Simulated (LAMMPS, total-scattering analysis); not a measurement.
# Mg25Al76Cu149: run and scatter

Aim: the structure of Mg25Al76Cu149 at 300 K, and the X-ray and neutron patterns it would give.

Method: classical molecular dynamics (LAMMPS) with the MEAM Al-Si-Mg-Cu-Fe potential (Jelinek et al., Phys. Rev. B 85, 245102 (2012)). Composition: Al 30.4, Cu 59.6, Mg 10.0 atom %; 500 atoms.

## The run

The step of 2 fs has to resolve the fastest vibration, that of the lightest atoms and stiffest bonds. The random start is relaxed with capped moves and melted at fixed volume, so that it is forgotten as far as a few ps allow.

in.lmp:

```
# melt and quench of Al30Cu60Mg10
units metal
atom_style atomic
boundary p p p
region box block 0 20.0629 0 20.0629 0 20.0629
create_box 3 box
mass 1 26.9815   # Al
mass 2 63.5460   # Cu
mass 3 24.3050   # Mg
create_atoms 1 random 152 4730 NULL overlap 1.82 maxtry 2000
create_atoms 2 random 298 4737 NULL overlap 1.82 maxtry 2000
create_atoms 3 random 50 4744 NULL overlap 1.82 maxtry 2000
pair_style meam
pair_coeff * * library.meam AlS SiS MgS CuS FeS AlSiMgCuFe.meam AlS CuS MgS
neigh_modify delay 0 every 1 check yes
thermo_style custom step time temp pe press density
thermo_modify norm yes
timestep 0.002
thermo 100
minimize 1e-4 1e-4 200 2000
reset_timestep 0
velocity all create 1830 4731 mom yes dist gaussian
fix lim all nve/limit 0.05
fix lan all langevin 1830 1830 0.2 4732 zero yes
thermo 500
run 1000 post no
unfix lim
unfix lan
thermo 1333
fix md all nvt temp 1830 1830 0.2
run 4000 post no
unfix md
thermo 306
fix md all npt temp 1830 300 0.2 iso 0 0 2
run 1530 post no
unfix md
thermo 1250
fix md all npt temp 300 300 0.2 iso 0 0 2
run 2500 post no
unfix md
print "== production at 300 K"
dump d all custom 200 s0.traj id type xu yu zu
dump_modify d sort id format float %.3f
thermo 100
fix md all npt temp 300 300 0.2 iso 0 0 2
run 4000 post no
unfix md
undump d
```

```console
$ lmp -in in.lmp -log none -nocite
```

```text
[a thinned log: between the lines shown up to 5 are left out unmarked, longer gaps are marked]
LAMMPS (22 Jul 2025 - Update 4)
Created orthogonal box = (0 0 0) to (20.0629 20.0629 20.0629)
Created 152 atoms
Created 298 atoms
Created 50 atoms
   Step          Time           Temp          PotEng         Press         Density
         0   0              0             -1.6184716      318957.4       4.9865938
        68   0.136          0             -3.0552324      4680.8867      4.9865938
Loop time of 0.32931 s on 1 MPI rank(s) for 68 steps with 500 atoms
Minimization stats:
  Stopping criterion = energy tolerance
  Energy initial, next-to-last, final =
     -1.61847158476192  -3.05502417259787  -3.05523237888948
  Force two-norm initial, final = 161.65482 5.9541806
         0   0              1830          -3.0552324      20292.732      4.9865938
   Step          Time           Temp          PotEng         Press         Density
      3999   7.998          1882.7064     -2.9232873      36664.85       4.9865938
      5000   10             1858.7951     -2.9318758      30002.518      4.9865938
      6120   12.24          874.35857     -3.0596938     -3113.11        4.9874799
   Step          Time           Temp          PotEng         Press         Density
      9030   18.06          312.35138     -3.2050833      2340.6395      5.2609639
Loop time of 9.81452 s on 1 MPI rank(s) for 2500 steps with 500 atoms
== production at 300 K (one thermo line in eight is kept)
   Step          Time           Temp          PotEng         Press         Density
      9030   18.06          312.35138     -3.2050833      2340.6395      5.2609639
      9800   19.6           308.6688      -3.2052687      58.017135      5.2545107
     10600   21.2           287.37942     -3.2059377     -3831.4695      5.2229136
     11400   22.8           307.58879     -3.210114       4111.6564      5.2947479
     12200   24.4           319.38768     -3.208774       733.93405      5.2775814
     13000   26             310.13955     -3.2090671     -1880.8222      5.2538258
Loop time of 15.8561 s on 1 MPI rank(s) for 4000 steps with 500 atoms
```

It took 49 s on 1 thread of Arm Neoverse V2, on a shared host, peak memory 0.1 GiB.

## Analysis

The totals are in Faber–Ziman form. Below 4 Å⁻¹ the partials are summed on the cell's own reciprocal vectors (from 0.32 Å⁻¹) and folded with a Gaussian of σ = 0.07 Å⁻¹; above it they are transforms of g(r) out to 9.8 Å, tapered over the last 40 %. X-rays take neutral-atom form factors, neutrons coherent lengths (Al 3.449, Cu 7.718, Mg 5.375 fm). G(r) = 4πrρ₀[g(r) − 1] carries the resolution of a Lorch-windowed transform up to 18 Å⁻¹. The patterns are simulated, not measured. The potential was fitted to crystals; liquid densities are rough. It is averaged over 20 frames.

```
T (K)  state  density (g/cm³)  first clear X-ray maximum (Å⁻¹)  its height (X-ray)  first clear neutron maximum (Å⁻¹)  its height (neutron)  Cu–Cu (Å)  Cu around Cu  Al–Cu (Å)      held  D over the elements, rough (10⁻⁹ m²/s)
  300  rigid            5.261                             3.01                2.43                               2.99                  2.41       2.46          5.48       2.68  pressure                                       -
```

X-ray S(Q):

```csv
Q (Å⁻¹),300 K
0.8,0.23
1.1,0.19
1.4,0.08
1.7,0.13
2.0,0.13
2.3,0.30
2.6,1.05
2.9,2.33
3.2,1.76
3.5,1.06
3.8,0.68
4.1,0.56
4.4,0.53
4.7,0.75
5.0,1.14
5.3,1.38
5.6,1.32
5.9,1.14
6.2,0.93
6.5,0.77
6.8,0.76
7.1,0.89
7.4,1.06
7.7,1.15
8.0,1.12
8.3,1.06
8.6,0.99
8.9,0.93
```

At 300 K the maxima of S(Q), Q in Å⁻¹ (height), are X-ray: 3.01 (2.43), 5.37 (1.39), 7.74 (1.16), 10.35 (1.05); neutron: 2.99 (2.41), 5.34 (1.39), 7.68 (1.15). Its shells:

| pair | first peak (Å) | g there | first minimum (Å) | g there | neighbours | X-ray weight (f = Z) | neutron weight |
| --- | --- | --- | --- | --- | --- | --- | --- |
| Cu–Cu | 2.46 | 4.4 | 3.06 | 0.42 | 5.5 | 0.59 | 0.55 |
| Al–Cu | 2.68 | 5.0 | 3.12 | 0.18 | 5.6 Cu per Al, 2.8 Al per Cu | 0.27 | 0.25 |
| Cu–Mg | 2.79 | 4.7 | 3.22 | 0.39 | 1.1 Mg per Cu, 6.5 Cu per Mg | 0.08 | 0.13 |
| Al–Al | 2.82 | 5.6 | 3.76 | 0.57 | 5.6 | 0.03 | 0.03 |
| Al–Mg | 2.94 | 3.9 | 3.38 | 0.18 | 0.8 Mg per Al, 2.3 Al per Mg | 0.02 | 0.03 |
| Mg–Mg | 3.05 | 4.6 | 4.64 | 0.98 | no clear end of the shell | 0.00 | 0.01 |

Bonded neighbours (only these pairs count: cutoffs Al–Al 3.76 Å, Al–Cu 3.12 Å, Al–Mg 3.38 Å, Cu–Cu 3.06 Å, Cu–Mg 3.22 Å, Mg–Mg 4.64 Å): Al: 9 1.2 %, 10 9.7 %, 11 25 %, 12 35 %, 13 19 %, 14 7.1 %, 15 2.5 %; Cu: 7 1.3 %, 8 14 %, 9 40 %, 10 35 %, 11 9.6 %; Mg: 9 2.0 %, 10 18 %, 11 21 %, 12 28 %, 13 18 %, 14 10 %, 15 2.0 %, 16 1.5 %. For Al–Al, Cu–Cu, Cu–Mg and Mg–Mg g doesn't fall to zero at the cutoff, so those shares hang on where it is put. Bond angles peak at 58°. These counts come from 4 frames.

The tapered transform alone would put 2.34 at the X-ray maximum of 3.01 Å⁻¹, where the reciprocal vectors give 2.43; the two routes agree.

**Reading.** The first Cu–Cu shell holds 5.5 Cu at 2.46 Å, with no empty gap behind it. The first Al–Cu shell holds 5.6 Cu at 2.68 Å. With 10.4 neighbours, Q₁r₁ = 7.8 (Q₁ = 3.01 Å⁻¹, r₁ = 2.57 Å from G(r)) and Q₂/Q₁ = 1.78 this is dense packing: simple liquids give about 7.7 and 1.85. The quench is many orders of magnitude faster than melt spinning, so the glass is little relaxed.

[Logs are printed without paths, hosts, clocks, repeated set-up lines and the standing remarks that a program may print on its own settings, such as how far it seeks lower states.]
